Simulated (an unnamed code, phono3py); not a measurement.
# Scattering channels in BAs (F-43m), one at a time, part 5 of 6

Aim: with force constants in hand, see how mesh, solver, isotopes and boundaries change the conductivity of BAs.

Measurements to reproduce:
- thermal conductivity 1160 W/m/K near room temperature (given in “Boron isotope effect on the thermal conductivity of boron arsenide single crystals”, 2019, arxiv:1910.02152)
- thermal conductivity 1000 W/m/K near room temperature (given in “Thermal expansion coefficient and lattice anharmonicity of cubic boron arsenide”, 2019, arxiv:1903.01668)

The unnamed code and phono3py 4.10.0; DFT r2SCAN, scalar-relativistic, plane waves, PAW (the session's first sound run).

So far, κ at 300 K (W/m/K): step 3 (relaxation-time solution) 1786; step 14 (boundary mean free path 100 micrometre) 1746; step 15 (q-mesh of the transport sums 19×19×19, solver LBTE) 3125; step 17 (delta function Gaussian, sigma 0.01 THz) 1859; step 18 (delta function Gaussian, sigma 0.4 THz) 1554.

## (20) Without the dipole term, third order supercell 3×3×3, supercell 6×6×6

Level of this step: DFT r2SCAN, scalar-relativistic, plane waves, PAW; phono3py on the unnamed code's force constants (phono3py).

Dropping the dipole term tests how much its part of the interpolation matters for κ.

Input file phono3py.yaml:

```yaml
phono3py:
  version: "4.10.0"
  frequency_unit_conversion_factor: 15.633302
  symmetry_tolerance: 1.00000e-05

physical_unit:
  atomic_mass: "AMU"
  length: "angstrom"

space_group:
  type: "F-43m"
  number: 216
  Hall_symbol: "F -4 2 3"

primitive_matrix:
- [  1.000000000000000,  0.000000000000000,  0.000000000000000 ]
- [  0.000000000000000,  1.000000000000000,  0.000000000000000 ]
- [  0.000000000000000,  0.000000000000000,  1.000000000000000 ]

supercell_matrix:
- [   3,   0,   0 ]
- [   0,   3,   0 ]
- [   0,   0,   3 ]

# [primitive_cell block left out]
unit_cell:
  lattice:
  - [     0.000000000000000,     2.391917179200000,     2.391917179200000 ] # a
  - [     2.391917179200000,     0.000000000000000,     2.391917179200000 ] # b
  - [     2.391917179200000,     2.391917179200000,     0.000000000000000 ] # c
  points:
  - symbol: B # 1
    coordinates: [  0.000000000000000,  0.000000000000000,  0.000000000000000 ]
    mass: 10.810000
    reduced_to: 1
  - symbol: As # 2
    coordinates: [  0.250000000000000,  0.250000000000000,  0.250000000000000 ]
    mass: 74.921595
    reduced_to: 2

# [supercell block left out]
phonon_supercell_matrix:
- [   6,   0,   0 ]
- [   0,   6,   0 ]
- [   0,   0,   6 ]

# [phonon_primitive_cell block left out]
# [phonon_supercell block left out]
nac:
  born_effective_charge:
  - # 1 (B)
    - [ -0.371683433649661,  0.000000000000000,  0.000000000000000 ]
    - [  0.000000000000000, -0.371683433649661,  0.000000000000000 ]
    - [  0.000000000000000,  0.000000000000000, -0.371683433649661 ]
  - # 2 (As)
    - [  0.371683433649661,  0.000000000000000,  0.000000000000000 ]
    - [  0.000000000000000,  0.371683433649661,  0.000000000000000 ]
    - [  0.000000000000000,  0.000000000000000,  0.371683433649661 ]
  dielectric_constant:
    - [  9.318114427718164,  0.000000000000000,  0.000000000000000 ]
    - [  0.000000000000000,  9.318114427718164,  0.000000000000000 ]
    - [  0.000000000000000,  0.000000000000000,  9.318114427718163 ]
  unit_conversion_factor: 14.399645
```

The run is started by

```sh
$ phono3py phono3py.yaml --mesh 23 23 23 --br --isotope --nonac --ts 100 300 600
```

Output:

```text
Rust backend (phonors) using rayon (8 threads).
Running in phono3py.load mode.
Spglib version 2.8.0
----------------------------- General settings -----------------------------
Run mode: conductivity-RTA
HDF5 data compression filter: gzip
Crystal structure was read from "phono3py.yaml".
Supercell (dim): [3 3 3]
Phonon supercell (dim-fc2): [6 6 6]
Primitive matrix:
  [1. 0. 0.]
  [0. 1. 0.]
  [0. 0. 1.]
Spacegroup: F-43m (216)
Use -v option to watch primitive cell, unit cell, and supercell structures.
fc3 was read from "fc3.hdf5".
fc2 was read from "fc2.hdf5".
----------------------------- Force constants ------------------------------
Max drift of fc3: -0.00040000 (xyz) -0.00040000 (xyz) -0.00040000 (xzy)
Max drift of fc2: 0.00240000 (xx) 0.00240000 (xx)
--------------------------- Calculation settings ---------------------------
BZ integration: Tetrahedron-method
Temperature:  100.0  300.0  600.0
Cutoff frequency: 0.01
Mesh sampling: [ 23 23 23 ]
Generating grid system ... [ 23 23 23 ]
fc3-r2q-transformation over three atoms: True
========================== Warning ==========================
 Phonon frequency of band index 1 at Gamma is calculated to be 0.033755.
 But this frequency is forced to be zero.
=============================================================
========================== Warning ==========================
 Phonon frequency of band index 2 at Gamma is calculated to be 0.033755.
 But this frequency is forced to be zero.
=============================================================
========================== Warning ==========================
 Phonon frequency of band index 3 at Gamma is calculated to be 0.033755.
 But this frequency is forced to be zero.
=============================================================
--------------------------- Phonon calculations ----------------------------
Running harmonic phonon calculations...
-------------------- Lattice thermal conductivity (RTA) --------------------
Running heat capacity calculations...
Running velocity calculations...
Running isotope scattering calculations with tetrahedron method...
======================= Grid point 0 (1/364) =======================
q-point: ( 0.00  0.00  0.00)
Boundary mean free path (millimeter): 1000.000
Mass variance parameters: 1.35e-03 0.00e+00
Number of triplets: 364
Frequency     group velocity (x, y, z)     |gv|
   0.034   (   0.000    0.000   -0.000)    0.000
   0.034   (  -0.000   -0.000    0.000)    0.000
   0.034   (   0.000    0.000    0.000)    0.000
  20.960   (  -0.000    0.000    0.000)    0.000
  20.960   (   0.000    0.000    0.000)    0.000
  20.960   (   0.000    0.000    0.000)    0.000
======================= Grid point 1 (2/364) =======================
q-point: ( 0.04  0.00  0.00)
Boundary mean free path (millimeter): 1000.000
Mass variance parameters: 1.35e-03 0.00e+00
Number of triplets: 1156
Frequency     group velocity (x, y, z)     |gv|
   0.755   ( -27.237   27.237   27.237)   47.175
   0.755   ( -27.237   27.237   27.237)   47.175
   1.286   ( -46.889   46.889   46.889)   81.215
  20.928   (   2.269   -2.269   -2.269)    3.931
  20.928   (   2.269   -2.269   -2.269)    3.931
  20.979   (  -1.353    1.353    1.353)    2.343
[361 grid points left out]
======================= Grid point 2943 (364/364) =======================
q-point: (-0.26  0.48  0.22)
Boundary mean free path (millimeter): 1000.000
Mass variance parameters: 1.35e-03 0.00e+00
Number of triplets: 3180
Frequency     group velocity (x, y, z)     |gv|
   6.879   (   8.749    3.151    0.000)    9.299
   7.878   (  -3.953   23.964    0.000)   24.288
   8.080   (   2.085  -25.007   -0.000)   25.094
  18.611   (  -2.230   -0.750   -0.000)    2.353
  18.810   (  -1.755   -0.038   -0.000)    1.755
  21.141   (   0.308   -1.582   -0.000)    1.611
=================== End of collection of collisions ===================
----------- Thermal conductivity (W/m-k) with tetrahedron method -----------
#  T(K)        xx         yy         zz         yz         xz         xy
  100.0    3175.293   3175.293   3175.293      0.000     -0.000     -0.000
  300.0    1786.657   1786.657   1786.657      0.000     -0.000     -0.000
  600.0    1024.748   1024.748   1024.748      0.000     -0.000     -0.000

Thermal conductivity related properties were written into
"kappa-m232323.hdf5".
Summary of calculation was written in "phono3py.yaml".
```

The job ended after 82 s (8 threads of Arm Neoverse V1, shared host; peak memory 0.11 GiB).

Numbers from this step:

* κ at 300 K: 1787 W/m/K
* κ xx, yy, zz at 300 K: 1787, 1787, 1787 W/m/K

W/m/K. Kappa, by row:

```csv
T (K),xx,yy,zz,yz,xz,xy
100,3175,3175,3175,0,0,0
300,1787,1787,1787,0,0,0
600,1025,1025,1025,0,0,0
```

κ at 300 K goes from 1786 to 1787 W/(m K). Only the interpolation between the solved wavevectors changes, and the fewer these are, the more it matters.

## (21) A changed mass, third order supercell 3×3×3, supercell 6×6×6

Changing one mass at fixed force constants separates the effect of mass from that of bonding.

phono3py.yaml is that of step 20.

The run is started by

```sh
$ phono3py phono3py.yaml --mesh 23 23 23 --br --mass 13.513 74.922 --ts 100 300 600
```

Output:

```text
[banner, memory and clock lines left out]
Rust backend (phonors) using rayon (8 threads).
Running in phono3py.load mode.
Spglib version 2.8.0
----------------------------- General settings -----------------------------
Run mode: conductivity-RTA
HDF5 data compression filter: gzip
Crystal structure was read from "phono3py.yaml".
Supercell (dim): [3 3 3]
Phonon supercell (dim-fc2): [6 6 6]
Primitive matrix:
  [1. 0. 0.]
  [0. 1. 0.]
  [0. 0. 1.]
Spacegroup: F-43m (216)
Use -v option to watch primitive cell, unit cell, and supercell structures.
NAC parameters were read from "phono3py.yaml".
fc3 was read from "fc3.hdf5".
fc2 was read from "fc2.hdf5".
----------------------------- Force constants ------------------------------
Max drift of fc3: -0.00040000 (xyz) -0.00040000 (xyz) -0.00040000 (xzy)
Max drift of fc2: 0.00240000 (xx) 0.00240000 (xx)
--------------------------- Calculation settings ---------------------------
Non-analytical term correction (NAC): True
NAC unit conversion factor:  14.39964
BZ integration: Tetrahedron-method
Temperature:  100.0  300.0  600.0
Cutoff frequency: 0.01
Mesh sampling: [ 23 23 23 ]
Generating grid system ... [ 23 23 23 ]
fc3-r2q-transformation over three atoms: True
========================== Warning ==========================
 Phonon frequency of band index 1 at Gamma is calculated to be 0.033235.
 But this frequency is forced to be zero.
========================== Warning ==========================
 Phonon frequency of band index 2 at Gamma is calculated to be 0.033235.
 But this frequency is forced to be zero.
========================== Warning ==========================
 Phonon frequency of band index 3 at Gamma is calculated to be 0.033235.
 But this frequency is forced to be zero.
--------------------------- Phonon calculations ----------------------------
  PRB 50, 13035(R) (1994), PRB 55, 10355 (1997)
  G-cutoff distance: 1.38, Number of G-points: 307, Lambda: 0.44
Running harmonic phonon calculations...
-------------------- Lattice thermal conductivity (RTA) --------------------
Running heat capacity calculations...
Running velocity calculations...
======================= Grid point 0 (1/364) =======================
q-point: ( 0.00  0.00  0.00)
Boundary mean free path (millimeter): 1000.000
Number of triplets: 364
Frequency     group velocity (x, y, z)     |gv|
   0.033   (   0.000    0.000    0.000)    0.000
   0.033   (   0.000    0.000   -0.000)    0.000
   0.033   (   0.000    0.000    0.000)    0.000
  19.040   (   0.000    0.000   -0.000)    0.000
  19.040   (   0.000   -0.000    0.000)    0.000
  19.040   (   0.000    0.000    0.000)    0.000
======================= Grid point 1 (2/364) =======================
q-point: ( 0.04  0.00  0.00)
Boundary mean free path (millimeter): 1000.000
Number of triplets: 1156
Frequency     group velocity (x, y, z)     |gv|
   0.743   ( -26.823   26.823   26.823)   46.458
   0.743   ( -26.823   26.823   26.823)   46.458
   1.267   ( -46.203   46.203   46.203)   80.026
  19.009   (   2.184   -2.184   -2.184)    3.783
  19.009   (   2.184   -2.184   -2.184)    3.783
  19.101   (  -0.464    0.464    0.464)    0.805
[361 grid points left out]
======================= Grid point 2943 (364/364) =======================
q-point: (-0.26  0.48  0.22)
Boundary mean free path (millimeter): 1000.000
Number of triplets: 3180
Frequency     group velocity (x, y, z)     |gv|
   6.852   (   9.118    3.301    0.000)    9.698
   7.844   (  -4.001   23.223    0.000)   23.566
   8.057   (   1.889  -24.368   -0.000)   24.441
  16.647   (  -2.018   -0.974   -0.000)    2.241
  16.949   (  -1.861   -0.117   -0.000)    1.865
  18.979   (   0.106   -1.236   -0.000)    1.240
=================== End of collection of collisions ===================
----------- Thermal conductivity (W/m-k) with tetrahedron method -----------
#  T(K)        xx         yy         zz         yz         xz         xy
  100.0    5301.275   5301.275   5301.275      0.000     -0.000     -0.000
  300.0    2047.867   2047.867   2047.867      0.000     -0.000     -0.000
  600.0    1056.376   1056.376   1056.376      0.000     -0.000     -0.000

Thermal conductivity related properties were written into
"kappa-m232323.hdf5".
Summary of calculation was written in "phono3py.yaml".
```

The job ended after 74 s (8 threads; peak memory 0.11 GiB).

Numbers from this step:

* κ at 300 K: 2048 W/m/K
* κ xx, yy, zz at 300 K: 2048, 2048, 2048 W/m/K

W/m/K. Kappa, by row:

```csv
T (K),xx,yy,zz,yz,xz,xy
100,5301,5301,5301,0,0,0
300,2048,2048,2048,0,0,0
600,1056,1056,1056,0,0,0
```

Without isotope scattering in either run, κ at 300 K goes from 2357 to 2048 W/(m K).

## (22) Mass disorder, third order supercell 3×3×3, supercell 6×6×6

A typed mass variance takes the place of the natural one on the sites of one element, as a model of more or less disorder.

phono3py.yaml is that of step 21.

The run is started by

```sh
$ phono3py phono3py.yaml --mesh 23 23 23 --br --isotope --mv 0.03 0 --ts 100 150 200 300 400 500 600 800
```

Output:

```text
[banner, memory and clock lines left out]
Rust backend (phonors) using rayon (8 threads).
Running in phono3py.load mode.
Spglib version 2.8.0
----------------------------- General settings -----------------------------
Run mode: conductivity-RTA
HDF5 data compression filter: gzip
Crystal structure was read from "phono3py.yaml".
Supercell (dim): [3 3 3]
Phonon supercell (dim-fc2): [6 6 6]
Primitive matrix:
  [1. 0. 0.]
  [0. 1. 0.]
  [0. 0. 1.]
Spacegroup: F-43m (216)
Use -v option to watch primitive cell, unit cell, and supercell structures.
NAC parameters were read from "phono3py.yaml".
fc3 was read from "fc3.hdf5".
fc2 was read from "fc2.hdf5".
----------------------------- Force constants ------------------------------
Max drift of fc3: -0.00040000 (xyz) -0.00040000 (xyz) -0.00040000 (xzy)
Max drift of fc2: 0.00240000 (xx) 0.00240000 (xx)
--------------------------- Calculation settings ---------------------------
Non-analytical term correction (NAC): True
NAC unit conversion factor:  14.39964
BZ integration: Tetrahedron-method
Temperature:  100.0  150.0  200.0  300.0  400.0 ... 800.0
Cutoff frequency: 0.01
Mesh sampling: [ 23 23 23 ]
Generating grid system ... [ 23 23 23 ]
fc3-r2q-transformation over three atoms: True
========================== Warning ==========================
 Phonon frequency of band index 1 at Gamma is calculated to be 0.033755.
 But this frequency is forced to be zero.
========================== Warning ==========================
 Phonon frequency of band index 2 at Gamma is calculated to be 0.033755.
 But this frequency is forced to be zero.
========================== Warning ==========================
 Phonon frequency of band index 3 at Gamma is calculated to be 0.033755.
 But this frequency is forced to be zero.
--------------------------- Phonon calculations ----------------------------
  PRB 50, 13035(R) (1994), PRB 55, 10355 (1997)
  G-cutoff distance: 1.38, Number of G-points: 307, Lambda: 0.44
Running harmonic phonon calculations...
-------------------- Lattice thermal conductivity (RTA) --------------------
Running heat capacity calculations...
Running velocity calculations...
Running isotope scattering calculations with tetrahedron method...
======================= Grid point 0 (1/364) =======================
q-point: ( 0.00  0.00  0.00)
Boundary mean free path (millimeter): 1000.000
Mass variance parameters: 3.00e-02 0.00e+00
Number of triplets: 364
Frequency     group velocity (x, y, z)     |gv|
   0.034   (  -0.000    0.000    0.000)    0.000
   0.034   (   0.000    0.000   -0.000)    0.000
   0.034   (   0.000    0.000   -0.000)    0.000
  20.960   (   0.000   -0.000   -0.000)    0.000
  20.960   (   0.000    0.000   -0.000)    0.000
  20.960   (  -0.000    0.000    0.000)    0.000
======================= Grid point 1 (2/364) =======================
q-point: ( 0.04  0.00  0.00)
Boundary mean free path (millimeter): 1000.000
Mass variance parameters: 3.00e-02 0.00e+00
Number of triplets: 1156
Frequency     group velocity (x, y, z)     |gv|
   0.755   ( -27.235   27.235   27.235)   47.173
   0.755   ( -27.235   27.235   27.235)   47.173
   1.286   ( -46.896   46.896   46.896)   81.225
  20.928   (   2.276   -2.276   -2.276)    3.942
  20.928   (   2.276   -2.276   -2.276)    3.942
  21.032   (  -0.842    0.842    0.842)    1.459
[361 grid points left out]
======================= Grid point 2943 (364/364) =======================
q-point: (-0.26  0.48  0.22)
Boundary mean free path (millimeter): 1000.000
Mass variance parameters: 3.00e-02 0.00e+00
Number of triplets: 3180
Frequency     group velocity (x, y, z)     |gv|
   6.879   (   8.755    3.151    0.000)    9.305
   7.878   (  -3.955   23.959    0.000)   24.284
   8.080   (   2.084  -25.002   -0.000)   25.089
  18.611   (  -2.232   -0.750   -0.000)    2.354
  18.810   (  -1.758   -0.043   -0.000)    1.759
  21.141   (   0.308   -1.580   -0.000)    1.609
=================== End of collection of collisions ===================
----------- Thermal conductivity (W/m-k) with tetrahedron method -----------
#  T(K)        xx         yy         zz         yz         xz         xy
  100.0     900.132    900.132    900.132      0.000     -0.000     -0.000
  150.0     686.019    686.019    686.019      0.000     -0.000     -0.000
  200.0     586.011    586.011    586.011      0.000     -0.000     -0.000
  300.0     487.575    487.575    487.575      0.000     -0.000     -0.000
  400.0     432.549    432.549    432.549      0.000     -0.000     -0.000
  500.0     393.893    393.893    393.893      0.000     -0.000     -0.000
  600.0     364.035    364.035    364.035      0.000     -0.000     -0.000
  800.0     319.421    319.421    319.421      0.000     -0.000     -0.000

Thermal conductivity related properties were written into
"kappa-m232323.hdf5".
Summary of calculation was written in "phono3py.yaml".
```

It took 82 s on 8 threads; peak memory 0.11 GiB.

This step gave:

```yaml
kappa_at_300_k: 487.6 W/m/K
kappa_xx_yy_zz_at_300_k: 487.6, 487.6, 487.6 W/m/K
```

W/m/K. Kappa, by row:

```csv
T (K),xx,yy,zz,yz,xz,xy
100,900.1,900.1,900.1,0,0,0
150,686,686,686,0,0,0
200,586,586,586,0,0,0
300,487.6,487.6,487.6,0,0,0
400,432.5,432.5,432.5,0,0,0
500,393.9,393.9,393.9,0,0,0
600,364,364,364,0,0,0
800,319.4,319.4,319.4,0,0,0
```

κ at 300 K goes from 1786 in the base run to 488 W/(m K).

(Part 5 of 6 ends here.)

[Logs are printed without paths, hosts, clocks, repeated set-up lines and the standing remarks that a program may print on its own settings, such as how far it seeks lower states.]

[Hosts, paths, dates, database ids (printed as entryN), source tags and the programs' standing remarks are cut or masked in the printed files.]

[A step with changed settings may run another functional than the one named; its input shows which.]

[Pressures of single members of a volume series are the stress at the run's cutoff; with an incomplete basis they can lie off −dE/dV of the same runs, and they are not shown converged.]
